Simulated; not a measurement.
## PtSeS (model structure) sheet: optical absorption

Aim: how much light one layer of PtSeS (model structure) absorbs, and at which energies. The cell was made here by substitution or stacking, whether or not such a phase is known.

Method: DFT, PBE, plane-wave PAW, default files, scalar-relativistic, independent-particle optical response without local fields.

This is a report of a sequence of runs, with most program output left out.

## Step 1: The structure

The cell holds 3 atoms: 1 Pt, 1 Se and 1 S. Its edges and angles: a = 3.590 Å, b = 3.590 Å, c = 28.680 Å, α = 90.0°, β = 90.0°, γ = 120.0°. The Se of the upper face replaced by S in a single layer of PtSe2. Vacuum lies along c. The height across the vacuum is the one that the program set for its solve, not the one typed.

## Step 2: Relaxation

The structure was built or cut out here, so it is relaxed before any spectrum is computed.

This step: DFT, PBE, plane-wave PAW, default files, scalar-relativistic, relaxation.

input.yaml

```yaml
crystal:
  lattice:
    - [3.59029255, 0.0, 0.0]
    - [-1.79514628, 3.10928455, 0.0]
    - [0.0, 0.0, 18.531]
  atoms:
    - { symbol: Pt, position: [0.33333333, 0.66666667, 0.5] }
    - { symbol: Se, position: [0.66666667, 0.33333333, 0.43416097] }
    - { symbol: S, position: [0.0, 0.0, 0.56583903] }
  periodic: [true, true, false]
kpoints:
  mp_grid: { grid: [9, 9, 1] }
scf:
  occupations: { method: fermi_dirac, width: 0.05 }
hamiltonian:
  xc: pbe
  pseudopotentials: { kind: paw }
output:
  forces: true
  stress: true
relax:
  f_tol: 0.02
  max_steps: 50
  cell: {}
```

Command:

```bash
> dft run input.yaml --threads 4 --pin off --max-ram 8192MiB --backend cpu --events-out ev --progress --plain --runs-dir out
```

Elapsed: 12 s, on 4 threads of Intel Xeon 6975P-C (Granite Rapids), shared host; peak memory 0.64 GiB.

With the open boundary the program solves in a cell lengthened to 28.7 Å along the normal; volumes below are of that cell.

Step by step:

```
step  energy less that of the first step (eV)  largest force component (eV/Å)  volume (Å³)
   1                                   0.0000                          1.9667       320.16
   2                                  -0.1610                          0.5709       330.17
   3                                  -0.1815                          0.1261       333.40
   4                                  -0.1821                          0.0230       332.80
   5                                  -0.1821                          0.0032       332.75
  6*                                  -0.1825                          0.0032       332.75
```

Relaxation steps marked * repeat the geometry before them on a plane-wave basis chosen anew for their cell, so energy and pressure can jump there.

The run keeps the 6 symmetry operations that it works with, so distortions that break them were not tested.

```csv
cell as run,before,after,change
a (Å),3.590,3.660,+1.9 %
b (Å),3.590,3.660,+1.9 %
```

The atoms that moved most (Å, along periodic axes as changes of fractional coordinates times the final cell, across vacuum about the mean position):

```csv
atom,dx,dy,dz,length
Se2,0.000,0.000,-0.072,0.072
Pt1,0.000,0.000,0.044,0.044
S3,0.000,0.000,0.029,0.029
```

Final coordinates:

```
Pt Se S
1.0
     3.66015    0.00000    0.00000
    -1.83008    3.16978    0.00000
     0.00000    0.00000   28.68025
Pt Se S
1 1 1
Direct
  0.33333 0.66667 0.32459
  0.66667 0.33333 0.27800
  0.00000 0.00000 0.36660
```

The relaxation ends with a largest force component of 0.0032 eV/Å.

## Step 3: Ground state and bands

First the ground state: is it a metal or has it a gap?

This step: DFT, PBE, plane-wave PAW, default files, scalar-relativistic, ground state.

input.yaml

```yaml
crystal:
  lattice:
    - [3.6601511963, 2.9e-09, 0.0]
    - [-1.8300756007, 3.1697839162, 0.0]
    - [0.0, 0.0, 28.6802522597]
  atoms:
    - { symbol: Pt, position: [0.3333333333, 0.6666666667, 0.3245853065] }
    - { symbol: Se, position: [0.6666666667, 0.3333333333, 0.2780022834] }
    - { symbol: S, position: [0.0, 0.0, 0.3665984461] }
  periodic: [true, true, false]
kpoints:
  mp_grid: { grid: [8, 8, 1] }
  band_path:
    path:
      - [0.0, 0.0, 0.0]
      - [0.5, 0.0, 0.0]
      - [0.33333333, 0.33333333, 0.0]
      - [0.0, 0.0, 0.0]
    npoints: 20
scf:
  occupations: { method: fermi_dirac, width: 0.05 }
  n_extra_bands: 7
hamiltonian:
  xc: pbe
  pseudopotentials: { kind: paw }
output:
  forces: true
  stress: true
  populations: true
  write_bands: true
  write_density: true
  write_potential: true
  elf: true
  volumetric_format: npy
```

Run time: 4.9 s. Hardware: 4 threads; peak memory 0.8 GiB.

This step gave:

```
free energy                  : -18895.2540 eV
Fermi energy                 : -5.213 eV
gap by band count            : 1.501 eV
electrons                    : 40
symmetry operations          : 6
gap on the path              : 1.493 eV
least direct gap on the path : 1.600 eV
```

There is a gap, 1.49 eV on the path, so no carriers' term is needed.

The electronic bands at the labelled points (eV, zero at the Fermi level; v1 is the highest filled band, c1 the lowest empty one):

| point | v4 | v3 | v2 | v1 | c1 | c2 | c3 | c4 |
| --- | --- | --- | --- | --- | --- | --- | --- | --- |
| Γ | -1.93 | -1.33 | -0.94 | -0.94 | 2.26 | 2.26 | 3.97 | 4.84 |
| halfway | -2.90 | -1.37 | -1.19 | -0.94 | 0.74 | 1.84 | 4.99 | 5.33 |
| M | -3.03 | -2.67 | -2.65 | -2.10 | 1.74 | 2.01 | 4.25 | 5.67 |
| halfway | -3.19 | -2.92 | -2.02 | -1.59 | 1.23 | 1.62 | 4.98 | 6.75 |
| K | -3.40 | -2.89 | -1.79 | -1.52 | 0.90 | 1.38 | 5.59 | 7.62 |
| halfway | -2.94 | -1.65 | -1.43 | -0.78 | 1.07 | 1.19 | 5.46 | 5.79 |
| Γ | -1.93 | -1.33 | -0.94 | -0.94 | 2.26 | 2.26 | 3.97 | 4.84 |

ELF in the ca plane at fractional y = 0.000, with atoms of S within 0.2 Å of it. It is the smooth field of the valence electrons, not physical close to the nuclei.

Ten even steps from '0' (0.00) to '9' (0.94), each cell a mean:
```
00000000000000000000257427998631000000000000
00000000000000011111147889987420000000000000
00000000000001234432225777764200000000000000
00000000000023566653223333210000000000000000
00000000000124677764333210000000000000000000
00000000000124677764332221100000000000000000
00000000000012455543223555532100000000000000
00000000000000122221237888876310000000000000
00000000000000000000258658998531000000000000
00000000000000000000267206998631000000000000
```
Atoms in or near the plane, at fractional coordinates: S at (0.37, 0.00).

Valence density in the ca plane at fractional y = 0.000, with atoms of S within 0.2 Å of it. It is the smooth field of the valence electrons, not physical close to the nuclei.

Ten even steps from '0' (0.0 e/Å³) to '9' (1.1 e/Å³), each cell a mean:
```
00000000000000000000138869720000000000000000
00000000000000000001136897410000000000000000
00000000000000001122233443100000000000000000
00000000000000012334443211000000000000000000
00000000000000023455553110000000000000000000
00000000000000013444543210000000000000000000
00000000000000012223333322100000000000000000
00000000000000000111235775210000000000000000
00000000000000000000137999620000000000000000
00000000000000000000138629830000000000000000
```
Atoms in or near the plane, at fractional coordinates: S at (0.37, 0.00).

## Step 4: Spectrum

The spectrum is a sum over vertical transitions between filled and empty bands at the fixed density, so many empty bands are needed.

This step: DFT, PBE, plane-wave PAW, default files, scalar-relativistic, independent-particle optical response without local fields.

input.yaml, the sections that differ from step 3:

```yaml
kpoints:
  mp_grid: { grid: [8, 8, 1] }
scf:
  occupations: { method: fixed }
output:
  optics:
    e_range: [0, 20]
    de: 0.05
    sigma: 0.05
    nscf_kmesh: { grid: [15, 15, 1] }
    bands: { spectra_wanted_up_to: 20 }
# crystal, hamiltonian: as in step 3
```

The job ended after 45 s (4 threads; peak memory 1.6 GiB; 2.8 min of CPU time).

Read-outs, printed or worked out from the files:

```
static polarisability along x                         : 7.570 Å
onset (0.5 % absorbance, or the direct gap if higher) : 1.621 eV
strongest absorbance peak                             : 6.706 eV
peak absorbance                                       : 19.34 %
least direct gap on the mesh                          : 1.621 eV
bands summed                                          : 110
spectra valid up to                                   : 27.30 eV
program's estimate of the k-sum error in Im epsilon   : 0.07 %
electrons in the f-sum                                : 22.64
```

The absorbance of the free sheet, E ∥ x or y has structure finer than the step of the table below, so its rows give means over 0.5 eV, whole bins alone (the curve runs from 0 to 20 eV). Peaks (eV: height): 2.05: 18.8, 2.90: 18.2, 3.70: 13.0, 4.30: 12.9, 6.70: 19.3, 11.25: 13.4, 12.55: 13.7.

Absorbance of the free sheet, E ∥ x or y against photon energy; means over each step:

```
photon energy (eV)  absorbance of the free sheet, E ∥ x or y (%)
               1.0                                             0
               1.5                                          3.24
               2.0                                          15.8
               2.5                                          11.7
               3.0                                          14.2
               3.5                                          10.1
               4.0                                          8.10
               4.5                                          6.61
               5.0                                          6.24
               5.5                                          4.95
               6.0                                          11.0
               6.5                                          16.3
               7.0                                          14.5
               7.5                                          9.74
               8.0                                          6.34
               8.5                                          5.00
               9.0                                          5.02
               9.5                                          6.11
              10.0                                          7.80
              10.5                                          7.59
              11.0                                          9.67
              11.5                                          12.0
              12.0                                          11.1
              12.5                                          12.6
              13.0                                          8.72
              13.5                                          8.04
              14.0                                          7.98
              14.5                                          6.86
              15.0                                          6.34
              15.5                                          5.23
              16.0                                          4.37
              16.5                                          4.40
              17.0                                          4.16
              17.5                                          3.75
              18.0                                          3.34
              18.5                                          3.24
              19.0                                          2.85
              19.5                                          2.65
```

The Im polarisability per area, E ∥ x or y has structure finer than the step of the table below, so its rows give means over 0.5 eV, whole bins alone (the curve runs from 0 to 20 eV). Peaks (eV: height): 1.85: 16.8, 2.05: 18.0, 2.90: 12.2, 4.30: 5.44, 6.70: 5.70.

The Im polarisability per area, E ∥ x or y by photon energy; means over each step:

| photon energy (eV) | Im polarisability per area, E ∥ x or y (Å) |
| --- | --- |
| 1.0 | 0 |
| 1.5 | 3.38 |
| 2.0 | 14.9 |
| 2.5 | 8.43 |
| 3.0 | 8.89 |
| 3.5 | 5.06 |
| 4.0 | 3.51 |
| 4.5 | 2.55 |
| 5.0 | 2.09 |
| 5.5 | 1.50 |
| 6.0 | 3.26 |
| 6.5 | 4.74 |
| 7.0 | 3.88 |
| 7.5 | 2.30 |
| 8.0 | 1.33 |
| 8.5 | 0.975 |
| 9.0 | 0.925 |
| 9.5 | 1.08 |
| 10.0 | 1.33 |
| 10.5 | 1.23 |
| 11.0 | 1.54 |
| 11.5 | 1.86 |
| 12.0 | 1.64 |
| 12.5 | 1.82 |
| 13.0 | 1.17 |
| 13.5 | 1.02 |
| 14.0 | 0.976 |
| 14.5 | 0.801 |
| 15.0 | 0.711 |
| 15.5 | 0.562 |
| 16.0 | 0.450 |
| 16.5 | 0.439 |
| 17.0 | 0.402 |
| 17.5 | 0.350 |
| 18.0 | 0.302 |
| 18.5 | 0.285 |
| 19.0 | 0.243 |
| 19.5 | 0.220 |

Table of Re polarisability per area, E ∥ x or y by photon energy:

photon energy (eV), Re polarisability per area, E ∥ x or y (Å) and a bar from the least value:
```
        0        7.6 ########################
        1        9.2 ############################
        2       10.0 ##############################
        3       -2.6 
        4       -1.9 ##
        5        0.0 ######
        6        2.0 ###########
        7       -1.9 ##
        8       -1.3 ###
        9       -0.5 #####
       10       -0.1 ######
       11        0.3 #######
       12       -0.6 #####
       13       -1.3 ###
       14       -0.9 ####
       15       -0.9 ####
       16       -0.8 ####
       17       -0.7 #####
       18       -0.6 #####
       19       -0.5 #####
       20       -0.5 #####
```

## Step 5: Static response with local fields

Perturbation theory gives the static response with local fields and the functional's kernel, and it needs no empty bands.

This step: DFT, PBE, plane-wave PAW, default files, scalar-relativistic, static field response by perturbation theory with local fields.

Edit input.yaml of step 4 so:

```diff
@@ -17,8 +17,2 @@
   pseudopotentials: { kind: paw }
-output:
-  optics:
-    e_range: [0, 20]
-    de: 0.05
-    sigma: 0.05
-    nscf_kmesh: { grid: [15, 15, 1] }
-    bands: { spectra_wanted_up_to: 20 }
+dielectric: {}
```

Wall time 32 s (4 threads); peak memory 1.3 GiB; 1.8 min of CPU time.

Read-outs, printed or worked out from the files:

| Property | Result |
| --- | --- |
| static polarisability along x | 6.931 Å |

Polarisability per area with local fields (Å):

```
6.93 0.00 0.00
0.00 6.93 0.00
0.00 0.00 0.37
```

Diagonal elements. Born, by row:

```
atom  Z*xx (e)  Z*yy (e)  Z*zz (e)
 Pt1     2.465     2.465    -0.006
 Se2    -0.999    -0.999     0.006
  S3    -1.466    -1.466         0
```

The principal values of the polarisability per area with local fields are 0.37, 6.93 and 6.93 Å.

## Step 6: Outcome

- gap on the path: 1.49 eV
- least direct gap on the path: 1.60 eV
- static polarisability along x: 7.57 Å
- onset (0.5 % absorbance, or the direct gap if higher): 1.62 eV
- strongest absorbance peak: 6.71 eV
- peak absorbance: 19.3 %
- static polarisability along x (static response with local fields): 6.93 Å

In words: At this level (PBE, independent particles) the PtSeS sheet has a static in-plane polarisability of 7.57 Å (6.93 Å with local fields) and absorbs 14.7 % of green light at normal incidence. The gap is indirect (1.49 eV), so absorption without phonons can begin only at the direct gap of 1.60 eV. Lines 0.05 eV wide carry a tail of absorption under the direct gap, past the threshold already at 1.52 eV. In the base run the highest peak of the absorbance is 19.3 % of normally incident light, at 6.71 eV (E ∥ x, up to 20 eV). With local fields and the functional's kernel the static response is 6.93 against 7.57 for independent particles (-8 %). In the base spectrum excitons and phonon-assisted transitions are missing, and so are local fields; PBE gaps are as a rule too small, which pulls the onset down and the polarisability up. In the base run ε includes the program's bounded estimate of what the bands above those summed add. Spin-orbit coupling is left out although heavy atoms are present. In the base run the cell is 28.7 Å high, and the in-plane polarisability is (ε − 1) times that height over 4π; a run in another cell uses its own height.

[Logs are printed without paths, hosts, clocks, repeated set-up lines and the standing remarks that a program may print on its own settings, such as how far it seeks lower states.]

[Hosts, paths, dates, database ids (printed as entryN), source tags and the programs' standing remarks are cut or masked in the printed files.]
